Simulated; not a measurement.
**LaOF (R-3m): V_La, q = −3**

How does the lattice of LaOF (R-3m) respond to V_La at charge −3, and which states lie at the filling edge? The model is a cell of 36 host atoms with 1 La taken out.

Method: plane-wave PAW DFT, PBEsol; relaxation and single points of a defect supercell at fixed charge in a uniform background.

**1. The starting structure**

The cell holds 35 atoms: 11 La, 12 O and 12 F. Its edges and angles: a = 8.026 Å, b = 12.040 Å, c = 7.079 Å, α = 73.5°, β = 73.5°, γ = 60.0°. It derives from LaOF (space group R-3m). Nearest the centre at fractional (0.371, 0.581, 0.775): O9 at 2.38 Å, O26 at 2.40 Å, O14 at 2.40 Å, O8 at 2.40 Å, F34 at 2.56 Å, F28 at 2.56 Å, F16 at 2.56 Å, F11 at 2.59 Å. The cell carries charge −3.

The host's dielectric constants go in as inputs: (3.78, 3.78, 3.47) for the electrons alone, (15.02, 15.02, 13.46) with the ions, computed on the host (DFPT, PBEsol).

The cell's shortest repeat is 7.1 Å.

**2. Relaxation, PBEsol**

Each atom starts 0.05 Å or so off its site in a random direction. Forces are taken at one point at (¼, ¼, ¼). The cell holds 3 electrons more than the neutral one, with a uniform background that keeps it neutral on the whole.

Input file qm3.relax/input.yaml:

```yaml
crystal:
  lattice:
    - [-4.01323028, 6.95111876, 0.0]
    - [-12.03969085, 0.0, 0.0]
    - [-2.00661514, 1.15851979, 6.68937331]
  atoms:
    - { symbol: La, position: [0.12912111, 0.08608074, 0.22527337] }
    - { symbol: La, position: [0.37087889, 0.2472526, 0.77472663] }
    - { symbol: O, position: [0.1884472, 0.12563147, 0.86931681] }
    - { symbol: O, position: [0.3115528, 0.20770187, 0.13068319] }
    - { symbol: F, position: [0.06449263, 0.04299509, 0.6130442] }
    - { symbol: F, position: [0.43550737, 0.29033824, 0.3869558] }
    - { symbol: La, position: [0.12912111, 0.41941407, 0.22527337] }
    - { symbol: O, position: [0.1884472, 0.4589648, 0.86931681] }
    - { symbol: O, position: [0.3115528, 0.5410352, 0.13068319] }
    - { symbol: F, position: [0.06449263, 0.37632842, 0.6130442] }
    - { symbol: F, position: [0.43550737, 0.62367158, 0.3869558] }
    - { symbol: La, position: [0.12912111, 0.7527474, 0.22527337] }
    - { symbol: La, position: [0.37087889, 0.91391926, 0.77472663] }
    - { symbol: O, position: [0.1884472, 0.79229813, 0.86931681] }
    - { symbol: O, position: [0.3115528, 0.87436853, 0.13068319] }
    - { symbol: F, position: [0.06449263, 0.70966176, 0.6130442] }
    - { symbol: F, position: [0.43550737, 0.95700491, 0.3869558] }
    - { symbol: La, position: [0.62912111, 0.08608074, 0.22527337] }
    - { symbol: La, position: [0.87087889, 0.2472526, 0.77472663] }
    - { symbol: O, position: [0.6884472, 0.12563147, 0.86931681] }
    - { symbol: O, position: [0.8115528, 0.20770187, 0.13068319] }
    - { symbol: F, position: [0.56449263, 0.04299509, 0.6130442] }
    - { symbol: F, position: [0.93550737, 0.29033824, 0.3869558] }
    - { symbol: La, position: [0.62912111, 0.41941407, 0.22527337] }
    - { symbol: La, position: [0.87087889, 0.58058593, 0.77472663] }
    - { symbol: O, position: [0.6884472, 0.4589648, 0.86931681] }
    - { symbol: O, position: [0.8115528, 0.5410352, 0.13068319] }
    - { symbol: F, position: [0.56449263, 0.37632842, 0.6130442] }
    - { symbol: F, position: [0.93550737, 0.62367158, 0.3869558] }
    - { symbol: La, position: [0.62912111, 0.7527474, 0.22527337] }
    - { symbol: La, position: [0.87087889, 0.91391926, 0.77472663] }
    - { symbol: O, position: [0.6884472, 0.79229813, 0.86931681] }
    - { symbol: O, position: [0.8115528, 0.87436853, 0.13068319] }
    - { symbol: F, position: [0.56449263, 0.70966176, 0.6130442] }
    - { symbol: F, position: [0.93550737, 0.95700491, 0.3869558] }
  host:
    repeats: [2, 3, 1]
    atoms:
      - { symbol: La, position: [0.25824221, 0.25824221, 0.22527337] }
      - { symbol: La, position: [0.74175779, 0.74175779, 0.77472663] }
      - { symbol: O, position: [0.3768944, 0.3768944, 0.86931681] }
      - { symbol: O, position: [0.6231056, 0.6231056, 0.13068319] }
      - { symbol: F, position: [0.12898527, 0.12898527, 0.6130442] }
      - { symbol: F, position: [0.87101473, 0.87101473, 0.3869558] }
total_charge: -3
basis:
  ecutwfc: 420
  xc_grid: 2
hamiltonian:
  xc: pbesol
kpoints:
  mp_grid: { grid: [1, 1, 1], shift: [0.25, 0.25, 0.25] }
scf:
  occupations: { method: fixed }
  max_iter: 80
output:
  forces: true
  charged_corrections:
    epsilon: [3.78, 3.78, 3.47]
    static_epsilon: [15.02, 15.02, 13.46]
    defect_position: [0.370951, 0.580634, 0.774294]
relax:
  f_tol: 0.02
  max_steps: 80
  random_displacement: { amplitude: 0.05, seed: 7794 }
checkpoint:
  write: "../qm3.relax.run"
  compress: false
  write_wavefunctions: true
  write_every: 100000
```

On the command line:

```bash
$ dft run input.yaml --threads 4 --pin off --max-ram 6594MiB --backend cpu --events-out ev --progress --plain --runs-dir out
```

Numbers of over 12 decimals in the logs are rounded to 6 here.

Output:

```text
[... repeated set-up lines and file paths are left out, and long positions are rounded to six places ...]
Engine: dft, aarch64-unknown-linux-gnu
Pseudopotentials: kind: paw
Pseudopotential: La, paw, valence charge 11, recommended cutoff 420 eV (normal), La.paw
Pseudopotential: O, paw, valence charge 6, recommended cutoff 420 eV (normal), O.paw
Pseudopotential: F, paw, valence charge 7, recommended cutoff 420 eV (normal), F.paw
Functional definition: PBEsol
  exchange = pbesol_x
  correlation = pbesol_c
Crystal: 35 atoms, lattice volume = 559.829 Å³
Basis set: ecut = 420 eV, 10937 PW (Γ), exchange–correlation on 108×162×96 points (8 copies of the dense FFT grid, shifted against one another)
Bands: 175, of which v1, the nominal top of the filled ones, is band 140 counted from 1 (139 counted from 0)
Symmetry: 1 space group operations
k-points: 1
Non-local potential: La, projectors of the file, l = 0: 3, l = 1: 2, l = 2: 2, l = 3: 3
Non-local potential: O, projectors of the file, l = 0: 2, l = 1: 2, l = 2: 1
Non-local potential: F, projectors of the file, l = 0: 2, l = 1: 2, l = 2: 1
PAW form: soft (Blöchl's): semilocal exchange-correlation on the pseudo side does not see the compensation charge
PAW frozen core: La, regenerated for the run's functional, and the local potential with it (the file was generated under x = pbe(κ = 0.804, μ = 0.219515), c = pbe(β = 0.066725))
PAW frozen core: O, regenerated for the run's functional, and the local potential with it (the file was generated under x = pbe(κ = 0.804, μ = 0.219515), c = pbe(β = 0.066725))
PAW frozen core: F, regenerated for the run's functional, and the local potential with it (the file was generated under x = pbe(κ = 0.804, μ = 0.219515), c = pbe(β = 0.066725))
PAW one-centre angular grid: La, 590 points (default); XC on 64 Gauss nodes
PAW one-centre angular grid: O, 110 points (default); XC on 64 Gauss nodes
PAW one-centre angular grid: F, 110 points (default); XC on 64 Gauss nodes
Initial density: superposition of atomic densities (neutral atoms scaled as one to the charged cell's electrons: chi_scale 0, normalization atom), corrected by the library's trained network
Initial wavefunctions: pseudopotential atomic-orbital guess
Functional: x = pbesol(κ = 0.804, μ = 0.123457), c = pbesol(β = 0.046)
SCF iter   1: F=—  HF=-84148.423608 eV  |F-HF|=—  |Δ(HF+E_count)|=         —  Δρ=4.19e-2  dr2=8.61e0  ethr=1.77e-3  ⟨swp⟩=5.0  Hψ=611  notcnv=0  defer=32
preconditioner: auto → Resta (q_TF=auto, 2.431 Å⁻¹)  ε∞=4.8  [insulator: Δε(μ)=3.845 eV  Ē_g=12.896 eV  n_scr=134 (ndim 8)  ℏωp=25.2 eV  f_vac=0.092  ε∞_Penn≈4.8]
SCF iter   2: F=—  HF=-84146.362712 eV  |F-HF|=—  |Δ(HF+E_count)|=    2.06e0  Δρ=1.34e-2  dr2=8.47e-1  ethr=1.77e-3  ⟨swp⟩=3.0  Hψ=324  notcnv=0  defer=32
SCF iter   3: F=—  HF=-84146.190447 eV  |F-HF|=—  |Δ(HF+E_count)|=   1.72e-1  Δρ=4.66e-3  dr2=2.85e-1  ethr=3.03e-4  ⟨swp⟩=3.0  Hψ=261  notcnv=0  defer=33
SCF iter   4: F=—  HF=-84146.136251 eV  |F-HF|=—  |Δ(HF+E_count)|=   5.42e-2  Δρ=4.80e-3  dr2=1.13e-1  ethr=1.02e-4  ⟨swp⟩=5.0  Hψ=228  notcnv=0  defer=33
SCF iter   5: F=—  HF=-84146.111513 eV  |F-HF|=—  |Δ(HF+E_count)|=   2.47e-2  Δρ=9.42e-4  dr2=7.08e-3  ethr=4.04e-5  ⟨swp⟩=3.0  Hψ=300  notcnv=0  defer=33
SCF iter   6: F=—  HF=-84146.114341 eV  |F-HF|=—  |Δ(HF+E_count)|=   2.83e-3  Δρ=8.31e-4  dr2=3.63e-3  ethr=2.53e-6  ⟨swp⟩=4.0  Hψ=278  notcnv=0  defer=33
SCF iter   7: F=—  HF=-84146.114189 eV  |F-HF|=—  |Δ(HF+E_count)|=   1.51e-4  Δρ=2.00e-4  dr2=2.33e-4  ethr=1.30e-6  ⟨swp⟩=3.0  Hψ=287  notcnv=0  defer=33
SCF iter   8: F=—  HF=-84146.114520 eV  |F-HF|=—  |Δ(HF+E_count)|=   3.30e-4  Δρ=1.45e-4  dr2=1.02e-4  ethr=8.33e-8  ⟨swp⟩=2.0  Hψ=286  notcnv=0  defer=33
SCF iter   9: F=—  HF=-84146.114544 eV  |F-HF|=—  |Δ(HF+E_count)|=   2.44e-5  Δρ=5.07e-5  dr2=1.43e-5  ethr=3.64e-8  ⟨swp⟩=2.0  Hψ=273  notcnv=0  defer=33
SCF iter  10: F=-84146.114558 eV  HF=-84146.114556 eV  |F-HF|=2.58e-6  |Δ(HF+E_count)|=   1.14e-5  Δρ=2.12e-5  dr2=2.72e-6  ethr=3.57e-9  ⟨swp⟩=5.0  Hψ=592  notcnv=0
SCF 1 converged in 10 iterations: F = -84146.114558 eV  dr2 = 2.72e-6
  greatest PAW one-centre occupation: 0.973 electrons in one spin orbital (limit 2), on the La atom at site 29 (counted from 0), in its partial waves of l = 0
relax step   1: F+E_penalty+E_count = -84146.11455823 eV  Δ(F+E_penalty+E_count) = +0.000e0 eV  max|allowed force component| = 2.543e0 eV/Å  Δτ_max = 0.0000 Å  (10 SCF iters, dr2 threshold 1.00e-5 eV, accepted)
[... the SCF cycles and remarks between the steps are left out from here to the last step ...]
relax step   2: F+E_penalty+E_count = -84148.09158680 eV  Δ(F+E_penalty+E_count) = -1.977e0 eV  max|allowed force component| = 1.309e0 eV/Å  Δτ_max = 0.1949 Å  (8 SCF iters, dr2 threshold 1.00e-4 eV, accepted)
relax step   3: F+E_penalty+E_count = -84148.57182905 eV  Δ(F+E_penalty+E_count) = -4.802e-1 eV  max|allowed force component| = 4.011e-1 eV/Å  Δτ_max = 0.1804 Å  (8 SCF iters, dr2 threshold 1.00e-4 eV, accepted)
relax step   4: F+E_penalty+E_count = -84148.66290104 eV  Δ(F+E_penalty+E_count) = -9.107e-2 eV  max|allowed force component| = 1.175e-1 eV/Å  Δτ_max = 0.0700 Å  (6 SCF iters, dr2 threshold 1.51e-5 eV, accepted)
relax step   5: F+E_penalty+E_count = -84148.67111986 eV  Δ(F+E_penalty+E_count) = -8.219e-3 eV  max|allowed force component| = 2.447e-2 eV/Å  Δτ_max = 0.0241 Å  (7 SCF iters, dr2 threshold 1.18e-6 eV, accepted)
SCF iter   1: F=—  HF=-84148.671325 eV  |F-HF|=—  |Δ(HF+E_count)|=         —  Δρ=3.92e-4  dr2=5.58e-4  ethr=1.99e-6  ⟨swp⟩=5.0  Hψ=367  notcnv=0  defer=33
SCF iter   2: F=—  HF=-84148.671162 eV  |F-HF|=—  |Δ(HF+E_count)|=   1.63e-4  Δρ=1.78e-4  dr2=1.29e-4  ethr=1.99e-7  ⟨swp⟩=2.0  Hψ=218  notcnv=0  defer=33
SCF iter   3: F=—  HF=-84148.671129 eV  |F-HF|=—  |Δ(HF+E_count)|=   3.31e-5  Δρ=5.31e-5  dr2=1.34e-5  ethr=4.59e-8  ⟨swp⟩=2.0  Hψ=274  notcnv=0  defer=32
SCF iter   4: F=—  HF=-84148.671538 eV  |F-HF|=—  |Δ(HF+E_count)|=   4.09e-4  Δρ=2.07e-5  dr2=2.08e-6  ethr=4.80e-9  ⟨swp⟩=2.0  Hψ=275  notcnv=0  defer=29
SCF iter   5: F=—  HF=-84148.671538 eV  |F-HF|=—  |Δ(HF+E_count)|=   8.20e-8  Δρ=5.66e-6  dr2=2.37e-7  ethr=7.42e-10  ⟨swp⟩=2.0  Hψ=253  notcnv=0  defer=29
SCF iter   6: F=-84148.671538 eV  HF=-84148.671538 eV  |F-HF|=2.45e-8  |Δ(HF+E_count)|=   5.46e-8  Δρ=3.56e-6  dr2=5.94e-8  ethr=3.57e-11  ⟨swp⟩=4.0  Hψ=588  notcnv=0
SCF 6 converged in 6 iterations: F = -84148.671538 eV  dr2 = 5.94e-8
relax step   6: F+E_penalty+E_count = -84148.67153825 eV  Δ(F+E_penalty+E_count) = -4.184e-4 eV  max|allowed force component| = 8.586e-3 eV/Å  Δτ_max = 0.0051 Å  (6 SCF iters, accepted)
NSCF: frozen V_eff on 1 k-points
the band table was solved once a step of the walk had ended and its energy, with any forces and stress, was formed, with the checks that follow a solve (1025 applications of the Hamiltonian). They found nothing against the state; [...]
SCF converged after 6 iterations
Free energy (F): -84148.671538 eV
Harris-Foulkes:  -84148.671538 eV  (|F-HF|=2.45e-8)
Internal energy: -84148.671538 eV  (E = F + TS)
E sigma→0 (E₀):  -84148.671538 eV
Fermi energy:    7.482116 eV
--- Per-component energies (eV) ---
  E_band       = -658.018676
  E_kinetic    = 6752.469456
  E_local      = -15693.991720  (includes V_loc(G=0)·N_el)
  E_nonlocal   = 2553.356793
  E_hartree    = 5848.463515
  E_xc         = -3383.840131
  E_vxc        = -4015.931537  (∫ρ·V_xc dr)
  E_paw        = -62782.351039  (= ΣΔE_a)
  E_vpaw       = -1950.907703  (= ΣTr[D̂ρ^β])
  E_aug_tail   = 0.053449  (compensation charges beyond the density's cutoff)
  E_ewald      = -17445.629232
  E_core_change = 2.797371  (= ΣΔE_core)
  E_smearing   = -0.000000  (= −TS)
  E_closure    = 0.000000  (closes the sum)
  E_deformation_potential = -53.081002  (in the stress; not in F)
  Σ components = -84148.671538   (vs F -84148.671538, Δ=0.00e0)
--- Forces (eV/Å), atoms counted from 1 ---
  atom   1  La    -0.00280804    -0.00309065    -0.00319400
  atom   2  La     0.00494746     0.00309885     0.00159157
  atom   3  O      0.00175624    -0.00060249     0.00053296
  atom   4  O     -0.00218842    -0.00134869    -0.00112213
  atom   5  F      0.00131812    -0.00164287     0.00193860
  atom   6  F      0.00083962    -0.00101416    -0.00018694
  atom   7  La     0.00330175    -0.00063456     0.00090136
  atom   8  O     -0.00015748     0.00006825     0.00118902
  atom   9  O      0.00068409    -0.00034640    -0.00858390
  atom  10  F     -0.00060088     0.00149394    -0.00150600
  atom  11  F     -0.00074921     0.00023396     0.00188428
  atom  12  La    -0.00240312     0.00220603    -0.00161006
  atom  13  La    -0.00378386     0.00438009     0.00125124
  atom  14  O     -0.00014428    -0.00262240     0.00384063
  atom  15  O      0.00174839     0.00007541    -0.00100003
  atom  16  F      0.00138898    -0.00057143     0.00259717
  atom  17  F     -0.00170906    -0.00055712    -0.00258508
  atom  18  La    -0.00364534    -0.00087899    -0.00032528
  atom  19  La     0.00161522    -0.00013582     0.00075316
  atom  20  O      0.00212619    -0.00010534     0.00146907
  atom  21  O      0.00005221    -0.00085606    -0.00110964
  atom  22  F      0.00051418     0.00084470     0.00155203
  atom  23  F     -0.00113429    -0.00138269    -0.00263732
  atom  24  La     0.00066208     0.00313905    -0.00006364
  atom  25  La    -0.00068049    -0.00522999     0.00381129
  atom  26  O     -0.00413282     0.00246387     0.00306744
  atom  27  O      0.00145782     0.00420391    -0.00456877
  atom  28  F      0.00044919     0.00078821     0.00048882
  atom  29  F      0.00121898     0.00138460    -0.00042931
  atom  30  La     0.00169198    -0.00079993    -0.00104788
  atom  31  La    -0.00160174    -0.00509032     0.00200580
  atom  32  O     -0.00124041     0.00180235     0.00203642
  atom  33  O      0.00073465     0.00134410    -0.00102531
  atom  34  F      0.00016722     0.00075545     0.00312256
  atom  35  F      0.00026139    -0.00138474    -0.00297084
  max |Σ_I F_I| component: 6.73e-5 eV/Å
--- Charged-cell corrections in eV (Makov–Payne, q = -3.000 e, ε = [15.020, 15.020, 13.460]) ---
  F (periodic)     = -84148.671538  (uncorrected; the corrections below are reported, never added to it)
  E_corr1          = +1.494107  (monopole, q²α_M/2ε̄L, of the cell on which ε is isotropic)
  F Makov-Payne    = -84147.177431  (F + E_corr1; no measured alignment; for a localised charge, not one spread in a band: unchecked)
  no potential alignment in this run, which stands beside a crystal: run the host's input off dft write-host-input, and read the two finished runs by dft place-levels (neither reads a slab, a wire or a sheet, whose cell leaves a vacuum)
--- Band table (eV) ---
  k-point 0: bands = ["-22.2700", "-22.1696", "-22.1175", "-22.1087", [... 167 left out ...] "12.9248", "12.9329", "12.9401", "12.9542"]
--- Relaxed structure (6 steps of the walk, 6 accepted, 0 SCFs on fresh bases) ---
  F+E_penalty+E_count = -84148.67153825 eV   max|allowed force component| = 8.586e-3 eV/Å
  atoms:
    - { symbol: La, position: [0.127377, 0.089177, 0.221351] }
    - { symbol: La, position: [0.370662, 0.250935, 0.769555] }
    - { symbol: O, position: [0.187324, 0.127242, 0.865803] }
    - { symbol: O, position: [0.318883, 0.202878, 0.128443] }
    - { symbol: F, position: [0.062106, 0.048120, 0.603605] }
    - { symbol: F, position: [0.438265, 0.283323, 0.382626] }
    - { symbol: La, position: [0.133342, 0.422768, 0.211858] }
    - { symbol: O, position: [0.169422, 0.443669, 0.873071] }
    - { symbol: O, position: [0.304440, 0.536624, 0.167465] }
    - { symbol: F, position: [0.070641, 0.371989, 0.595817] }
    - { symbol: F, position: [0.440267, 0.629165, 0.365820] }
    - { symbol: La, position: [0.134763, 0.747784, 0.227869] }
    - { symbol: La, position: [0.369084, 0.911653, 0.779216] }
    - { symbol: O, position: [0.165083, 0.819219, 0.884946] }
    - { symbol: O, position: [0.311028, 0.879316, 0.137687] }
    - { symbol: F, position: [0.035245, 0.723247, 0.601334] }
    - { symbol: F, position: [0.427650, 0.963620, 0.390365] }
    - { symbol: La, position: [0.631667, 0.084073, 0.224154] }
    - { symbol: La, position: [0.865469, 0.252945, 0.772320] }
    - { symbol: O, position: [0.690596, 0.122645, 0.871161] }
    - { symbol: O, position: [0.811151, 0.204387, 0.131461] }
    - { symbol: F, position: [0.567730, 0.040970, 0.611317] }
    - { symbol: F, position: [0.940364, 0.291520, 0.376331] }
    - { symbol: La, position: [0.623194, 0.425509, 0.219730] }
    - { symbol: La, position: [0.870638, 0.580610, 0.774311] }
    - { symbol: O, position: [0.725735, 0.445081, 0.878211] }
    - { symbol: O, position: [0.808786, 0.546932, 0.134766] }
    - { symbol: F, position: [0.583760, 0.356411, 0.597068] }
    - { symbol: F, position: [0.932654, 0.621224, 0.386545] }
    - { symbol: La, position: [0.625147, 0.751878, 0.235930] }
    - { symbol: La, position: [0.875848, 0.909308, 0.779579] }
    - { symbol: O, position: [0.683427, 0.794694, 0.879124] }
    - { symbol: O, position: [0.806088, 0.873351, 0.141046] }
    - { symbol: F, position: [0.575290, 0.723803, 0.605322] }
    - { symbol: F, position: [0.934968, 0.961455, 0.386398] }
```

It took 34 s on 4 threads of Arm Neoverse V1, shared host; peak memory 0.92 GiB; 2.1 min of CPU time.

Relaxation path:

```
step  energy less that of the first step (eV)  largest force component (eV/Å)
   1                                   0.0000                          2.5427
   2                                  -1.9770                          1.3086
   3                                  -2.4573                          0.4011
   4                                  -2.5483                          0.1175
   5                                  -2.5566                          0.0245
   6                                  -2.5570                          0.0086
```

The atoms that moved most (Å, from the sites as typed, ahead of the random displacement, the mean shift of all atoms taken out):

```
atom      dx      dy      dz  length
 O14  -0.258  -0.142   0.107   0.313
  O8   0.257  -0.125   0.028   0.287
 O26   0.004   0.272   0.062   0.279
 F28   0.199   0.118  -0.104   0.254
  O9   0.012  -0.004   0.249   0.249
 F16  -0.019  -0.214  -0.076   0.228
 F34  -0.194   0.069  -0.049   0.212
 F11  -0.039   0.011  -0.139   0.144
```

The relaxed structure:

```xyz
35
Lattice="-4.0132 6.9511 0.0000 -12.0397 0.0000 0.0000 -2.0066 1.1585 6.6894" Properties=species:S:1:pos:R:3 pbc="T T T"
La   -2.0290    1.1418    1.4807
La   -6.0529    3.4681    5.1478
O    -4.0211    2.3052    5.7917
O    -3.9801    2.3654    0.8592
F    -2.0398    1.1310    4.0377
F    -5.9378    3.4897    2.5595
La   -6.0503    1.1723    1.4172
O    -7.7735    2.1891    5.8403
O    -8.0186    2.3102    1.1202
F    -5.9577    1.1813    3.9856
F   -10.0759    3.4842    2.4471
La  -10.0012    1.2007    1.5243
La  -14.0208    3.4683    5.2125
O   -12.3014    2.1727    5.9197
O   -12.1112    2.3215    0.9210
F   -10.0558    0.9416    4.0226
F   -14.1013    3.4249    2.6113
La   -3.9970    4.6505    1.4994
La   -8.0685    6.9107    5.1663
O    -5.9962    5.8097    5.8275
O    -5.9799    5.7907    0.8794
F    -3.9984    4.6546    4.0893
F    -8.0389    6.9726    2.5174
La   -8.0649    4.5865    1.4699
La  -12.0382    6.9490    5.1797
O   -10.0334    6.0621    5.8747
O   -10.1012    5.7781    0.9015
F    -7.8319    4.7495    3.9940
F   -11.9979    6.9308    2.5857
La  -12.0347    4.6188    1.5782
La  -16.0271    6.9913    5.2149
O   -14.0747    5.7691    5.8808
O   -14.0329    5.7666    0.9435
F   -12.2378    4.7002    4.0492
F   -16.1032    6.9467    2.5848
```

The largest force component ends at 0.0086 eV/Å, within the tolerance of 0.02 eV/Å. The energy fell by 2.56 eV, counted from the randomly displaced start.

Neighbours of the ideal centre at the end:

```
atom  distance (Å)
  O9         2.627
 O26         2.678
  O8         2.682
 O14         2.718
 F11         2.736
 F34         2.765
 F16         2.787
 F28         2.807
```

(Part 1 of 2 ends here.)

[Logs are printed without paths, hosts, clocks, repeated set-up lines and the standing remarks that a program may print on its own settings, such as how far it seeks lower states.]

[Hosts, paths, dates, database ids (printed as entryN), source tags and the programs' standing remarks are cut or masked in the printed files.]

[A defect's name tells the site on which it was built; relaxed atoms can leave that site.]

[For some hosts the program warned that the k-mesh of the response run may be too coarse for force constants and the static dielectric constant; such warnings are not shown here.]
